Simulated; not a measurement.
# LaCo2As2: parallel and opposed starts

Does LaCo2As2 prefer parallel or opposed moments?

Main program and level: unnamed code; PBEsol; plane-wave spin-polarised DFT, collinear, default PAW files, self-consistent single point.

Report form: the programs' logs are mostly left out.

In doubt: warnings of the run leave room for a lower electronic state (steps 5, 6), so energies may not be the lowest and differences between runs may mislead; couplings from runs with rigid moments are approximate, which bears on exchange couplings and what follows from them.

## Step 1: Starting point

It takes space group I4/mmm (No. 139, tetragonal). The conventional cell has a = 4.044 Å, b = 4.044 Å, c = 10.520 Å, α = 90.00°, β = 90.00°, γ = 90.00°. Nearest to La lie 10 As at 3.21 to 3.81 Å and 8 Co at 3.32 Å. Nearest to Co lie 4 As at 2.34 Å and 4 Co at 2.86 Å and 4 La at 3.32 Å. As has 4 Co at 2.34 Å and 5 As at 2.90 to 3.71 Å and 5 La at 3.21 to 3.81 Å nearest. Farther neighbours are not listed.

## Step 2: Order 1, typed as ferro ++

The first start has every moment pointing the same way.

input.yaml

```yaml
crystal:
  lattice:
    - [-2.0222, 2.0222, 5.26]
    - [2.0222, -2.0222, 5.26]
    - [2.0222, 2.0222, -5.26]
  atoms:
    - { symbol: La, position: [0.0, 0.0, 0.0] }
    - { symbol: Co, position: [0.75, 0.25, 0.5], spin: 2.0 }
    - { symbol: Co, position: [0.25, 0.75, 0.5], spin: 2.0 }
    - { symbol: As, position: [0.36199, 0.36199, 0.0] }
    - { symbol: As, position: [0.63801, 0.63801, 0.0] }
magnetization:
  spin_polarized: true
kpoints:
  mp_grid: { grid: [14, 14, 14] }
hamiltonian:
  xc: pbesol
scf:
  occupations: { method: fermi_dirac, width: 0.05 }
checkpoint:
  write: ground.run
  compress: false
  write_wavefunctions: false
  write_every: 100000
output:
  write_density: true
  write_potential: true
  elf: true
  volumetric_format: npy
```

Run with:

```console
> dft run input.yaml --threads 4 --pin off --max-ram 8192MiB --backend cpu --events-out ev --progress --plain --runs-dir out
```

It took 35 s on 4 threads of Intel Xeon 6975P-C (Granite Rapids), shared host; peak memory 1.6 GiB.

Site moment by atom:

```
atom  site moment (μB)
 La1             0.018
 Co2             0.779
 Co3             0.779
 As4             0.012
 As5             0.012
```

The run ends ferromagnetic, with moments up to 0.779 μB.

Spin density in the ac plane of the conventional cell at fractional y = 0.000, with atoms of La and Co and As within 0.2 Å of it.

Ten even steps from '_' (0.0 e/Å³) to '@' (2.1 e/Å³), each cell a mean:
```
____________________________
____________________________
____________________________
____________________________
______________..____________
__________..**@@--__________
____________--++::__________
____________________________
____________________________
____________________________
____________________________
____________________________
____________________________
____________________________
____________________________
____________________________
______________..____________
__________..**@@--__________
____________--++::__________
____________________________
____________________________
____________________________
____________________________
____________________________
```
Columns run along a (4.0 Å), rows up along c (10.5 Å), edges of the conventional cell, whose origin can differ from the input's. Atoms in or near the plane, at fractional coordinates: La at (0.00, 0.00), Co at (0.50, 0.75), Co at (0.50, 0.25), As at (0.00, 0.36), As at (0.00, 0.64).

Valence density in the ac plane of the conventional cell at fractional y = 0.000, with atoms of La and Co and As within 0.2 Å of it. It is the smooth field of the valence electrons, not physical close to the nuclei.

Ten steps, logarithmic in the rise over the least value, from '_' (0 e/Å³) to '@' (39 e/Å³), each cell a mean:
```
------::..__________..::----
--::::..______________..::--
....______________________..
____________......__________
________..--++++==::..______
______..::**@@@@%%==..______
::......::++%%@@##==......::
##++--....::----::....::==**
@@##==....________....::++%%
##++--..____________..::==**
::....__________________..::
____________________________
....______________________..
==--....______________..::--
%%**--....__________..::++##
%%##==................::++%%
++==::....--++++==::....--==
........::**@@@@%%==........
________::++%%@@##==..______
________..::----::..________
____________________________
::....__________________..::
----::..____________..::----
------::..__________..------
```
Columns run along a (4.0 Å), rows up along c (10.5 Å), edges of the conventional cell, whose origin can differ from the input's. Atoms in or near the plane, at fractional coordinates: La at (0.00, 0.00), Co at (0.50, 0.75), Co at (0.50, 0.25), As at (0.00, 0.36), As at (0.00, 0.64).

ELF in the ac plane of the conventional cell at fractional y = 0.000, with atoms of La and Co and As within 0.2 Å of it. It is the smooth field of the valence electrons, not physical close to the nuclei.

Values, 24 rows by 14 columns, each cell a mean:
```
0.27 0.52 0.79 0.75 0.39 0.14 0.12 0.14 0.11 0.20 0.57 0.81 0.72 0.40
0.76 0.77 0.72 0.48 0.21 0.15 0.21 0.24 0.18 0.15 0.29 0.61 0.76 0.77
0.48 0.41 0.28 0.17 0.17 0.23 0.27 0.28 0.26 0.20 0.15 0.20 0.34 0.45
0.11 0.12 0.14 0.18 0.21 0.21 0.21 0.20 0.21 0.21 0.21 0.16 0.12 0.11
0.18 0.20 0.22 0.20 0.19 0.28 0.43 0.48 0.36 0.22 0.19 0.22 0.21 0.19
0.38 0.38 0.34 0.21 0.22 0.51 0.85 0.93 0.73 0.36 0.19 0.27 0.36 0.38
0.48 0.51 0.50 0.34 0.23 0.42 0.73 0.81 0.62 0.31 0.25 0.43 0.51 0.49
0.29 0.41 0.56 0.55 0.33 0.23 0.27 0.30 0.25 0.25 0.43 0.58 0.50 0.34
0.22 0.28 0.53 0.63 0.53 0.35 0.24 0.23 0.28 0.42 0.59 0.62 0.43 0.21
0.33 0.44 0.60 0.64 0.57 0.42 0.32 0.29 0.35 0.49 0.62 0.64 0.55 0.38
0.58 0.58 0.58 0.53 0.41 0.29 0.22 0.20 0.24 0.33 0.47 0.56 0.59 0.58
0.49 0.47 0.41 0.33 0.23 0.16 0.13 0.12 0.14 0.18 0.27 0.36 0.44 0.48
0.54 0.52 0.48 0.40 0.28 0.20 0.15 0.14 0.17 0.23 0.33 0.44 0.50 0.53
0.53 0.57 0.61 0.60 0.49 0.35 0.26 0.25 0.29 0.41 0.55 0.61 0.60 0.54
0.25 0.35 0.57 0.64 0.58 0.42 0.31 0.29 0.34 0.49 0.63 0.63 0.48 0.28
0.21 0.30 0.53 0.61 0.46 0.28 0.21 0.20 0.23 0.34 0.55 0.61 0.44 0.22
0.40 0.47 0.56 0.47 0.27 0.28 0.42 0.48 0.35 0.24 0.34 0.54 0.54 0.44
0.46 0.47 0.44 0.28 0.23 0.50 0.85 0.93 0.73 0.36 0.21 0.36 0.46 0.47
0.30 0.31 0.28 0.20 0.21 0.42 0.73 0.81 0.63 0.32 0.18 0.24 0.30 0.31
0.13 0.15 0.18 0.21 0.20 0.21 0.27 0.30 0.25 0.20 0.20 0.20 0.17 0.14
0.18 0.16 0.14 0.16 0.21 0.23 0.23 0.22 0.23 0.23 0.19 0.14 0.15 0.18
0.68 0.61 0.46 0.24 0.15 0.20 0.27 0.29 0.24 0.17 0.18 0.34 0.53 0.65
0.63 0.74 0.80 0.63 0.27 0.13 0.17 0.19 0.15 0.16 0.42 0.73 0.79 0.67
0.10 0.40 0.77 0.80 0.44 0.15 0.11 0.12 0.11 0.22 0.63 0.82 0.65 0.23
```
Columns run along a (4.0 Å), rows up along c (10.5 Å), edges of the conventional cell, whose origin can differ from the input's. Atoms in or near the plane, at fractional coordinates: La at (0.00, 0.00), Co at (0.50, 0.75), Co at (0.50, 0.25), As at (0.00, 0.36), As at (0.00, 0.64).

## Step 3: Order 2, typed as antiferro +−

Now an order with opposed moments, at the same cutoff and smearing.

input.yaml, the sections that differ from step 2:

```yaml
crystal:
  lattice:
    - [-2.0222, 2.0222, 5.26]
    - [2.0222, -2.0222, 5.26]
    - [2.0222, 2.0222, -5.26]
  atoms:
    - { symbol: La, position: [0.0, 0.0, 0.0] }
    - { symbol: Co, position: [0.75, 0.25, 0.5], spin: 2.0 }
    - { symbol: Co, position: [0.25, 0.75, 0.5], spin: -2.0 }
    - { symbol: As, position: [0.36199, 0.36199, 0.0] }
    - { symbol: As, position: [0.63801, 0.63801, 0.0] }
# magnetization, kpoints, hamiltonian, scf, checkpoint: as in step 2
# output: removed
```

It took 58 s on 4 threads; peak memory 1.6 GiB; 3.6 min of CPU time.

Site moment by atom:

```
atom  site moment (μB)
 La1            -0.018
 Co2            -0.779
 Co3            -0.779
 As4            -0.012
 As5            -0.012
```

The run ends ferromagnetic, with moments up to 0.779 μB; some typed moments turned over.

## Step 4: Start 3: antiferro q=(1/2,1/2,1/2) +−−+

Wavevectors q are in fractions of the reciprocal vectors of the first cell as typed.

This order needs a doubled cell of 10 atoms.

input.yaml, the sections that differ from step 3:

```yaml
crystal:
  lattice:
    - [-4.0444, 4.0444, 10.52]
    - [0.0, 0.0, 10.52]
    - [0.0, 4.0444, 0.0]
  atoms:
    - { symbol: La, position: [0.0, 0.0, 0.0] }
    - { symbol: La, position: [0.5, 0.0, 0.0] }
    - { symbol: Co, position: [0.0, 0.25, 0.5], spin: 2.0 }
    - { symbol: Co, position: [0.5, 0.25, 0.5], spin: -2.0 }
    - { symbol: Co, position: [0.5, 0.75, 0.5], spin: -2.0 }
    - { symbol: Co, position: [0.0, 0.75, 0.5], spin: 2.0 }
    - { symbol: As, position: [0.0, 0.36199, 0.0] }
    - { symbol: As, position: [0.5, 0.36199, 0.0] }
    - { symbol: As, position: [0.0, 0.63801, 0.0] }
    - { symbol: As, position: [0.5, 0.63801, 0.0] }
kpoints:
  mp_grid: { grid: [7, 14, 14] }
# magnetization, hamiltonian, scf, checkpoint: as in step 3
```

Wall time 4.9 min (4 threads); peak memory 4.5 GiB.

The run was cut off at its time limit.

The program's message: “Error: SIGTERM received: cancelled ahead of the end of the searches for a lower state and the checks behind the self-consistent cycle: the result that stood is reported, with what was made of it, and …”

## Step 5: Run 4 (antiferro q=(0,0,1/2) +−+−)

A self-consistent run from these starting moments shows which magnetic state they lead to.

This order needs a doubled cell of 10 atoms.

input.yaml, the sections that differ from step 4:

```yaml
crystal:
  lattice:
    - [-2.0222, 2.0222, 5.26]
    - [2.0222, -2.0222, 5.26]
    - [4.0444, 4.0444, -10.52]
  atoms:
    - { symbol: La, position: [0.0, 0.0, 0.0] }
    - { symbol: La, position: [0.0, 0.0, 0.5] }
    - { symbol: Co, position: [0.75, 0.25, 0.25], spin: 2.0 }
    - { symbol: Co, position: [0.75, 0.25, 0.75], spin: -2.0 }
    - { symbol: Co, position: [0.25, 0.75, 0.25], spin: 2.0 }
    - { symbol: Co, position: [0.25, 0.75, 0.75], spin: -2.0 }
    - { symbol: As, position: [0.36199, 0.36199, 0.0] }
    - { symbol: As, position: [0.36199, 0.36199, 0.5] }
    - { symbol: As, position: [0.63801, 0.63801, 0.0] }
    - { symbol: As, position: [0.63801, 0.63801, 0.5] }
kpoints:
  mp_grid: { grid: [14, 14, 7] }
# magnetization, hamiltonian, scf, checkpoint: as in step 4
```

Wall time 2.4 min (4 threads); peak memory 6.7 GiB; 8.9 min of CPU time.

The run ends antiferromagnetic, with moments up to 0.600 μB, 17.9 meV an atom above the first run in free energy.

## Step 6: Run 5 (antiferro q=(1/2,1/2,1/2) +−+−)

The density is converged from the given moments; the state reached depends on that start.

This order needs a doubled cell of 10 atoms.

This run holds the same structure in another cell (a 5.987 → 11.974 Å, b 5.987 → 10.520 Å, c 11.974 → 4.044 Å, α 140.5 → 90.0°, β 140.5 → 70.3°, γ 57.1 → 28.5°).

input.yaml, the sections that differ from step 5:

```yaml
crystal:
  lattice:
    - [-4.0444, 4.0444, 10.52]
    - [0.0, 0.0, 10.52]
    - [0.0, 4.0444, 0.0]
  atoms:
    - { symbol: La, position: [0.0, 0.0, 0.0] }
    - { symbol: La, position: [0.5, 0.0, 0.0] }
    - { symbol: Co, position: [0.0, 0.25, 0.5], spin: 2.0 }
    - { symbol: Co, position: [0.5, 0.25, 0.5], spin: -2.0 }
    - { symbol: Co, position: [0.5, 0.75, 0.5], spin: 2.0 }
    - { symbol: Co, position: [0.0, 0.75, 0.5], spin: -2.0 }
    - { symbol: As, position: [0.0, 0.36199, 0.0] }
    - { symbol: As, position: [0.5, 0.36199, 0.0] }
    - { symbol: As, position: [0.0, 0.63801, 0.0] }
    - { symbol: As, position: [0.5, 0.63801, 0.0] }
kpoints:
  mp_grid: { grid: [7, 14, 14] }
# magnetization, hamiltonian, scf, checkpoint: as in step 5
```

Elapsed: 94 s, on 4 threads; peak memory 3.3 GiB; 5.8 min of CPU time.

The run ends antiferromagnetic, with moments up to 0.752 μB, 3.30 meV an atom above the first run in free energy.

## Step 7: Ranking

Lowest of the starts tried; no proof of the ground state; «order kept» is no where a typed moment turned over or fell under 0.15 μB. Ranking, by row:

```
                   typed order        final state  order kept  energy over the lowest (meV an atom)  energy (meV a magnetic atom)  largest moment (μB)  net moment (μB a cell)  atoms
                      ferro ++      ferromagnetic         yes                                     0                             0                0.779                   1.627      5
                  antiferro +-      ferromagnetic          no                                     0                         0.001                0.779                  -1.627      5
antiferro q=(1/2,1/2,1/2) +-+-  antiferromagnetic         yes                                 3.303                         8.257                0.752                       0     10
    antiferro q=(0,0,1/2) +-+-  antiferromagnetic         yes                                 17.94                         44.85                  0.6                       0     10
```

## Step 8: Check by the couplings

Couplings from a run on the lowest state (rigid moments), the nearest shells, then any above a tenth of the largest J:

```
 pair  distance (Å)  mean J (meV)  range within the shell (meV)
Co–Co          2.86          9.02                             0
Co–Co          4.04      -0.00703                             0
Co–Co          5.26       -0.0554                             0
Co–Co          5.72          1.40                             0
Co–Co          5.99       0.00285                             0
Co–Co          6.39        -0.208                             0
Co–Co          6.64         0.100                          0.51
Co–Co          7.77         0.106                             0
```

With E = −Σ J e·e over ordered pairs, summed pair by pair out to 11.79 Å, the orders cost (meV a magnetic atom):

```
                   typed order  self-consistent  from the couplings
                      ferro ++              0.0                 0.0
antiferro q=(1/2,1/2,1/2) +-+-              8.3                 6.5
    antiferro q=(0,0,1/2) +-+-             44.8                37.3
```

## Step 9: Summary of results

| Property | Result |
| --- | --- |
| lowest state found | ferromagnetic (typed ferro ++) |
| largest site moment in that state | 0.779 μB |
| net moment a cell in that state | 1.63 μB |
| next state | antiferromagnetic, 8.26 meV a magnetic atom higher |

What this shows: Of the runs that finished, the ferromagnetic state from the start «ferro ++» lies lowest, with moments up to 0.779 μB, 8.3 meV a magnetic atom below the next, an antiferromagnetic state. 1 of 4 starts lost or turned typed moments, so their energies belong to the state reached, not the one typed. The couplings rank the orders as the self-consistent runs do; the largest miss is 7.58 meV, on an order at 44.8 meV. Not in the ranking, since the run did not finish: «antiferro q=(1/2,1/2,1/2) +−−+». These are free energies at a smearing of 0.05 eV; extrapolated to zero width the step to the next state is 9.66 meV a magnetic atom.

**Limits.** Only free energies at a smearing of 0.05 eV are compared; with states at the Fermi level the differences shift at zero width. Only 3 distinct collinear end states were compared; further patterns, canted and longer-period orders are not in the ranking. The cell is a database entry; whether it is the phase that this substance takes at low temperature was not checked, so the results belong to this structure alone.

[Logs and program files are shortened in this print: banners, set-up blocks, solver, clock and traceback lines can be left out without a mark of their own.]

[Logs are printed without paths, hosts, clocks, repeated set-up lines and the standing remarks that a program may print on its own settings, such as how far it seeks lower states.]

[Hosts, paths, dates, database ids (printed as entryN), source tags and the programs' standing remarks are cut or masked in the printed files.]

[Where a cell is said to come from a database of computed structures, the database is the Materials Project.]
